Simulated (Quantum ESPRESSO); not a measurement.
# CuCl (Nantokite): zone-centre phonons

Which modes does CuCl (Nantokite) have at the zone centre?

Method: DFT LDA, scalar-relativistic, plane waves, PseudoDojo norm-conserving pseudopotentials, in Quantum ESPRESSO 7.5.

The database entry behind the starting cell differs from later determinations by our own check (0.1 to 0.3 % short, probably kX units), so it need not match the best structure at ambient conditions.

In doubt: a PseudoDojo file used here is known to give poor structures and forces, which bears on pressures, cells, forces and phonons.

## 1. Set-up

Symmetry: F-43m, No. 216, cubic system. Conventional cell: a = 5.406 Å, b = 5.406 Å, c = 5.406 Å, α = 90.00°, β = 90.00°, γ = 90.00°. Nearest to Cu lie 4 Cl at 2.34 Å. Cl has 4 Cu at 2.34 Å nearest. Farther neighbours and most contacts between anions are not listed.

Coordinates:

```cif
data_structure
_symmetry_space_group_name_H-M 'F-43m'
_symmetry_Int_Tables_number 216
_cell_length_a 5.4057
_cell_length_b 5.4057
_cell_length_c 5.4057
_cell_angle_alpha 90.000
_cell_angle_beta 90.000
_cell_angle_gamma 90.000
_cell_volume 157.96
loop_
_atom_site_label
_atom_site_type_symbol
_atom_site_symmetry_multiplicity
_atom_site_Wyckoff_symbol
_atom_site_fract_x
_atom_site_fract_y
_atom_site_fract_z
_atom_site_occupancy
Cu1 Cu 4 a 0.00000 0.00000 0.00000 1
Cl1 Cl 4 d 0.25000 0.25000 0.75000 1
```

## 2. A first look

A cheap run with smearing and empty bands tells whether the crystal has a gap, which decides between fixed occupations and smearing later on.

File probe.in:

```
&CONTROL
  calculation = 'scf'
  prefix      = 'x'
  outdir      = './tmp'
  pseudo_dir  = './pseudo'
  tprnfor     = .true.
  tstress     = .true.
  verbosity   = 'high'
/
&SYSTEM
  ibrav       = 0
  nat         = 2
  ntyp        = 2
  ecutwfc     = 92.0
  occupations = 'smearing'
  smearing    = 'gaussian'
  degauss     = 0.01
/
&ELECTRONS
  conv_thr         = 1.0d-07
  mixing_beta      = 0.7
  electron_maxstep = 100
/
ATOMIC_SPECIES
 Cu     63.5460  Cu.upf
 Cl     35.4500  Cl.upf
CELL_PARAMETERS angstrom
     0.000000000    2.702850000    2.702850000
     2.702850000    0.000000000    2.702850000
     2.702850000    2.702850000    0.000000000
ATOMIC_POSITIONS crystal
 Cu     0.000000000   0.000000000   0.000000000
 Cl     0.250000000   0.250000000   0.250000000
K_POINTS automatic
 6 6 6 0 0 0
```

Run with:

```console
$ OMP_NUM_THREADS=1 mpirun -n 4 pw.x -nk 4 -in probe.in > probe.out
```

The log of the run:

```text
[banners, grids, parts of the stress and lines that vanish by symmetry left out]
Program PWSCF v.7.5
     Message from routine setup:
     using ibrav=0 with symmetry is DISCOURAGED, use correct ibrav instead
[...]
kinetic-energy cutoff     =      92.0000  Ry
     charge density cutoff     =     368.0000  Ry
     scf convergence threshold =      1.0E-07
[...]
Exchange-correlation= SLA  PW   NOGX NOGC
                           (   1   4   0   0   0   0   0)
[...]
24 Sym. Ops. (no inversion) found
[...]
(     0          1          0      )
                  (     0          0          1      )
[...]
( -0.0000000  1.0000000  0.0000000 )
                  ( -0.0000000  0.0000000  1.0000000 )
[...]
(     1          0         -1      )
                  (     0          0         -1      )
[...]
(  0.0000000  1.0000000 -0.0000000 )
[...]
(     1         -1          0      )
                  (     0         -1          0      )
[...]
(  0.0000000 -0.0000000  1.0000000 )
                  (  0.0000000 -1.0000000  0.0000000 )
[...]
number of k points=    16  Gaussian smearing, width (Ry)=  0.0100
[...]
End of self-consistent calculation
[...]
the Fermi energy is     7.4118 ev
!    total energy              =    -411.77316440 Ry
[...]
convergence has been achieved in   7 iterations
[...]
atom    1 type  1   force =     0.00000000    0.00000000    0.00000000
     atom    2 type  2   force =     0.00000000   -0.00000000   -0.00000000
[...]
Total force =     0.000000     Total SCF correction =     0.000000
[...]
total   stress  (Ry/bohr**3)                   (kbar)     P=      -62.85
[...]
XML data file, charge density, pseudopotentials, collected wavefunctions

   JOB DONE.
```

Run time: 3.6 s. Hardware: 4 MPI ranks of Intel Xeon 6975P-C (Granite Rapids), shared host.

Read from the output:

```yaml
volume_per_atom: 19.75 Å³
pressure: -6.285 GPa
gap_on_the_k_mesh: 0.3877 eV
```

A gap of 0.39 eV opens on this mesh, so the crystal is taken as an insulator; the start stands at -6.3 GPa.

## 3. Relaxation

The relaxation runs at a cutoff a fifth above that of the response, since stress converges more slowly with the basis than frequencies do. Forces and stress are brought to rest with tight thresholds.

File relax.in:

```
&CONTROL
  calculation   = 'vc-relax'
  prefix        = 'x'
  outdir        = './tmp'
  pseudo_dir    = './pseudo'
  tprnfor       = .true.
  tstress       = .true.
  forc_conv_thr = 2.0d-05
  etot_conv_thr = 1.0d-07
  nstep         = 40
/
&SYSTEM
  ibrav       = 0
  nat         = 2
  ntyp        = 2
  ecutwfc     = 110
  occupations = 'fixed'
  nbnd        = 15
/
&ELECTRONS
  conv_thr         = 1.0d-11
  mixing_beta      = 0.7
  electron_maxstep = 100
/
&IONS
/
&CELL
  press_conv_thr = 0.2
/
ATOMIC_SPECIES
 Cu     63.5460  Cu.upf
 Cl     35.4500  Cl.upf
CELL_PARAMETERS angstrom
     0.000000000    2.702850000    2.702850000
     2.702850000    0.000000000    2.702850000
     2.702850000    2.702850000    0.000000000
ATOMIC_POSITIONS crystal
 Cu     0.000000000   0.000000000   0.000000000
 Cl     0.250000000   0.250000000   0.250000000
K_POINTS automatic
 10 10 10 0 0 0
```

Run with:

```console
$ OMP_NUM_THREADS=1 mpirun -n 4 pw.x -nk 4 -in relax.in > relax.out
```

The log of the run:

```text
[banners, grids, parts of the stress and lines that vanish by symmetry left out]
[banner, memory and clock lines left out]
Program PWSCF v.7.5

[...]
kinetic-energy cutoff     =     110.0000  Ry
     charge density cutoff     =     440.0000  Ry
     scf convergence threshold =      1.0E-11
[...]
energy convergence thresh.=      1.0E-07
     force convergence thresh. =      2.0E-05
     press convergence thresh. =      2.0E-01
     Exchange-correlation= SLA  PW   NOGX NOGC
                           (   1   4   0   0   0   0   0)
[...]
24 Sym. Ops. (no inversion) found
[...]
number of k points=    47
[...]
End of self-consistent calculation
[...]
highest occupied, lowest unoccupied level (ev):     7.1916    7.5815
!    total energy              =    -411.77329236 Ry
[...]
convergence has been achieved in  10 iterations
[...]
atom    1 type  1   force =    -0.00000000    0.00000000   -0.00000000
     atom    2 type  2   force =    -0.00000000   -0.00000000   -0.00000000
     Total force =     0.000000     Total SCF correction =     0.000000
[...]
total   stress  (Ry/bohr**3)                   (kbar)     P=      -62.66
[...]
number of bfgs steps    =   0
[...]
CELL_PARAMETERS (angstrom)
[...]
ATOMIC_POSITIONS (crystal)
Cu               0.0000000000       -0.0000000000        0.0000000000
Cl               0.2500000000        0.2500000000        0.2500000000
[...]
New effective cutoffs (rho, wfc):  449.51  112.38
[...]
End of self-consistent calculation
[...]
highest occupied, lowest unoccupied level (ev):     7.6380    8.0881
!    total energy              =    -411.77649126 Ry
[...]
convergence has been achieved in   9 iterations
[...]
atom    1 type  1   force =     0.00000000   -0.00000000   -0.00000000
     atom    2 type  2   force =    -0.00000000    0.00000000    0.00000000
     Total force =     0.000000     Total SCF correction =     0.000000
[...]
total   stress  (Ry/bohr**3)                   (kbar)     P=      -48.55
[...]
number of bfgs steps    =   1
[...]
CELL_PARAMETERS (angstrom)
[...]
ATOMIC_POSITIONS (crystal)
Cu              -0.0000000000       -0.0000000000        0.0000000000
Cl               0.2500000000        0.2500000000        0.2500000000
[...]
New effective cutoffs (rho, wfc):  464.38  116.10
[...]
End of self-consistent calculation
[...]
highest occupied, lowest unoccupied level (ev):     8.3459    8.8964
!    total energy              =    -411.77947403 Ry
[...]
convergence has been achieved in  11 iterations
[...]
atom    1 type  1   force =    -0.00000000    0.00000000   -0.00000000
     atom    2 type  2   force =     0.00000000    0.00000000   -0.00000000
     Total force =     0.000000     Total SCF correction =     0.000000
[...]
total   stress  (Ry/bohr**3)                   (kbar)     P=      -21.39
[...]
number of bfgs steps    =   2
[...]
CELL_PARAMETERS (angstrom)
[...]
ATOMIC_POSITIONS (crystal)
[...]
New effective cutoffs (rho, wfc):  475.92  118.98
[...]
End of self-consistent calculation
[...]
highest occupied, lowest unoccupied level (ev):     8.9042    9.5374
!    total energy              =    -411.78002132 Ry
[...]
convergence has been achieved in  11 iterations
[...]
atom    1 type  1   force =    -0.00000000    0.00000000    0.00000000
     atom    2 type  2   force =     0.00000000   -0.00000000   -0.00000000
     Total force =     0.000000     Total SCF correction =     0.000000
[...]
total   stress  (Ry/bohr**3)                   (kbar)     P=        4.22
[...]
number of bfgs steps    =   3
[...]
CELL_PARAMETERS (angstrom)
[...]
ATOMIC_POSITIONS (crystal)
[...]
New effective cutoffs (rho, wfc):  474.03  118.51
[...]
End of self-consistent calculation
[...]
highest occupied, lowest unoccupied level (ev):     8.8122    9.4316
!    total energy              =    -411.78004026 Ry
[...]
convergence has been achieved in  10 iterations
[...]
atom    1 type  1   force =     0.00000000    0.00000000    0.00000000
     atom    2 type  2   force =     0.00000000    0.00000000    0.00000000
     Total force =     0.000000     Total SCF correction =     0.000000
[...]
total   stress  (Ry/bohr**3)                   (kbar)     P=       -0.26
[...]
number of bfgs steps    =   4
[...]
CELL_PARAMETERS (angstrom)
[...]
ATOMIC_POSITIONS (crystal)
[...]
New effective cutoffs (rho, wfc):  474.14  118.54
[...]
End of self-consistent calculation
[...]
highest occupied, lowest unoccupied level (ev):     8.8176    9.4378
!    total energy              =    -411.78004033 Ry
[...]
convergence has been achieved in   6 iterations
[...]
atom    1 type  1   force =     0.00000000    0.00000000    0.00000000
     atom    2 type  2   force =    -0.00000000   -0.00000000    0.00000000
     Total force =     0.000000     Total SCF correction =     0.000000
[...]
total   stress  (Ry/bohr**3)                   (kbar)     P=       -0.00
[...]
bfgs converged in   6 scf cycles and   5 bfgs steps
[...]
End of BFGS Geometry Optimization
     Final enthalpy           =    -411.7800403319 Ry
     File ./tmp/x.bfgs deleted, as requested
[...]
CELL_PARAMETERS (angstrom)
[...]
ATOMIC_POSITIONS (crystal)
Cu               0.0000000000       -0.0000000000       -0.0000000000
Cl               0.2500000000        0.2500000000        0.2500000000
[...]
Final scf calculation at the relaxed structure.
[...]
kinetic-energy cutoff     =     110.0000  Ry
     charge density cutoff     =     440.0000  Ry
     scf convergence threshold =      1.0E-13
[...]
press convergence thresh. =      2.0E-01
     Exchange-correlation= SLA  PW   NOGX NOGC
                           (   1   4   0   0   0   0   0)
[...]
24 Sym. Ops. (no inversion) found
[...]
number of k points=    47
[...]
c_bands:  1 eigenvalues not converged
[...]
End of self-consistent calculation
[...]
highest occupied, lowest unoccupied level (ev):     8.8176    9.4378
!    total energy              =    -411.78003137 Ry
[...]
convergence has been achieved in  12 iterations
[...]
atom    1 type  1   force =    -0.00000000    0.00000000    0.00000000
     atom    2 type  2   force =     0.00000000   -0.00000000    0.00000000
     Total force =     0.000000     Total SCF correction =     0.000000
[...]
total   stress  (Ry/bohr**3)                   (kbar)     P=       -0.05
[...]
XML data file, charge density, pseudopotentials, collected wavefunctions
```

Wall time 67 s (4 MPI ranks); 4.5 min of CPU time.

Step by step:

```tsv
step	energy less that of the first step (eV)	largest force (eV/Å)	pressure (GPa)	volume (Å³)
1	0.0000	0.0000	-6.27	39.49
2	-0.0435	0.0000	-4.85	38.24
3	-0.0841	0.0000	-2.14	36.42
4	-0.0916	0.0000	0.42	35.10
5	-0.0918	0.0000	-0.03	35.31
6	-0.0918	0.0000	0.00	35.30
7	-0.0917	0.0000	-0.01	35.30
```

```tsv
conventional cell, symmetrised	before	after	change
a (Å)	5.406	5.207	-3.7 %
b (Å)	5.406	5.207	-3.7 %
c (Å)	5.406	5.207	-3.7 %
volume (Å³/atom)	19.75	17.65	-10.6 %
```

The relaxed structure:

```xyz
2
Lattice="0.0000 2.6037 2.6037 2.6037 0.0000 2.6037 2.6037 2.6037 0.0000" Properties=species:S:1:pos:R:3 pbc="T T T"
Cu    0.0000    0.0000    0.0000
Cl    1.3018    1.3018    1.3018
```

The last row of the table of steps is pw.x's closing run on a basis chosen anew for the final cell, so its energy can jump.

This step gave:

* volume per atom: 17.65 Å³
* pressure: -0.005 GPa
* gap on the k-mesh: 0.6202 eV

The volume changes by -10.6 % from the cell with which this run began.

## 4. Ground state

Perturbation theory inherits every error of the wavefunctions, so the threshold is set near the limit of the arithmetic. With a gap, occupations are fixed, which also allows the response to an electric field.

File scf.in:

```
&CONTROL
  calculation = 'scf'
  prefix      = 'x'
  outdir      = './tmp'
  pseudo_dir  = './pseudo'
  tprnfor     = .true.
  tstress     = .true.
/
&SYSTEM
  ibrav       = 0
  nat         = 2
  ntyp        = 2
  ecutwfc     = 92.0
  occupations = 'fixed'
  nbnd        = 15
/
&ELECTRONS
  conv_thr         = 1.0d-12
  mixing_beta      = 0.7
  electron_maxstep = 100
/
ATOMIC_SPECIES
 Cu     63.5460  Cu.upf
 Cl     35.4500  Cl.upf
CELL_PARAMETERS angstrom
     0.000000000    2.603666753    2.603666753
     2.603666753    0.000000000    2.603666753
     2.603666753    2.603666753    0.000000000
ATOMIC_POSITIONS crystal
 Cu     0.000000000   0.000000000   0.000000000
 Cl     0.250000000   0.250000000   0.250000000
K_POINTS automatic
 10 10 10 0 0 0
```

Run with:

```console
$ OMP_NUM_THREADS=1 mpirun -n 4 pw.x -nk 4 -in scf.in > scf.out
```

The log of the run:

```text
[banners, grids, parts of the stress and lines that vanish by symmetry left out]
[banner, memory and clock lines left out]
Program PWSCF v.7.5

[...]
kinetic-energy cutoff     =      92.0000  Ry
     charge density cutoff     =     368.0000  Ry
     scf convergence threshold =      1.0E-12
[...]
Exchange-correlation= SLA  PW   NOGX NOGC
                           (   1   4   0   0   0   0   0)
[...]
24 Sym. Ops. (no inversion) found
[...]
number of k points=    47
[...]
End of self-consistent calculation
[...]
highest occupied, lowest unoccupied level (ev):     8.8176    9.4379
!    total energy              =    -411.77999608 Ry
[...]
convergence has been achieved in  12 iterations
[...]
atom    1 type  1   force =     0.00000000    0.00000000    0.00000000
     atom    2 type  2   force =     0.00000000    0.00000000    0.00000000
     Total force =     0.000000     Total SCF correction =     0.000000
[...]
total   stress  (Ry/bohr**3)                   (kbar)     P=       -0.14
[...]
XML data file, charge density, pseudopotentials, collected wavefunctions
```

Elapsed: 10 s, on 4 MPI ranks.

Read from the output:

| Quantity | Value |
| --- | --- |
| pressure | -0.01400 GPa |
| gap on the k-mesh | 0.6203 eV |

The cell stands at -0.014 GPa, close enough for phonons.

(Continued in part 2 of 2.)

[Host names and launcher messages were left out of these logs when they were recorded.]

[Logs are printed without paths, hosts, clocks, repeated set-up lines and the standing remarks that a program may print on its own settings, such as how far it seeks lower states.]

[Hosts, paths, dates, database ids (printed as entryN), source tags and the programs' standing remarks are cut or masked in the printed files.]
